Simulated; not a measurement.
# NbC (Niobocarbide, Fm-3m): energy less the reference against strain, fitted and tested on a withheld row

System: NbC (Niobocarbide, Fm-3m), 1 C and 1 Nb in the cell. From the study “NbC (Niobocarbide, Fm-3m): modes against biaxial strain in the (001) plane”.

Method: DFT LDA, scalar-relativistic, plane waves, PAW; PAW set soft_1. Settings shared by all rows: cutoff 420 eV. The runs are without spin polarisation, although the cell has an odd electron count. The PAW files were made for PBE; the program adapts parts of them to the functional of the run, but their partial waves stay those of PBE, an approximation that was not tested in this session. Only the zone centre was solved, so an instability at another wavevector cannot show here.

Stress is positive in compression; energies are extrapolated to zero smearing, and E0 is that at rest; the edges not held and the atoms are relaxed in each cell; all runs use 16×16×16 k points and Methfessel-Paxton smearing of 0.2 eV.

Computed values, one withheld:

```
strain (%)  energy less the reference (meV/atom)
        -4                                 104.4
        -3                                  56.8
        -2                                  24.4
        -1                                     ?
         0                                   0.0
         1                                   5.4
         2                                  20.9
         3                                  45.5
         4                                  77.9
```

**Question.** What energy less the reference should the row at strain = -1 % hold? Fit a suitable law to the other rows.

**Law.** Counted from rest, the energy starts with the square of the strain, and a cubic term holds the first anharmonic part. In symbols, E = c2 x² + c3 x³, x in %, with energy less the reference in meV/atom.

**Fit.** Least squares on 7 rows gives c2 = 5.6921 and c3 = -0.20753.

```
strain (%)  computed     fit  computed − fit
        -4     104.4  104.36            0.04
        -3      56.8   56.83           -0.03
        -2      24.4   24.43           -0.03
         1       5.4    5.48           -0.08
         2      20.9   21.11           -0.21
         3      45.5   45.63           -0.13
         4      77.9   77.79            0.11
```

The cubic term is negative, so stretching costs less than compression of the same size.

**Prediction.** At strain = -1 % the law predicts 5.90 meV/atom. The computed value is 5.9 meV/atom, within one unit of its last digit of the prediction. The row lies between fitted rows, so this is an interpolation. The miss is of the size of the rounding of the printed values.

Wall times in the study that this comes from, which may hold more runs than are used here (LDA, NbC, 2 atoms, cutoff 420 eV), all on 4 threads of Arm Neoverse V1, shared host:

| run | k-mesh | runs | wall time |
| --- | --- | --- | --- |
| cell relaxation | 8×8×8 | 1 | 1.3 s |
| cell relaxation | 16×16×16 | 10 | 2.8 to 11 s each |
| DFPT phonons | 16×16×16 | 9 | 8.9 to 23 s each |

[Logs are printed without paths, hosts, clocks, repeated set-up lines and the standing remarks that a program may print on its own settings, such as how far it seeks lower states.]

[Hosts, paths, dates, database ids (printed as entryN), source tags and the programs' standing remarks are cut or masked in the printed files.]
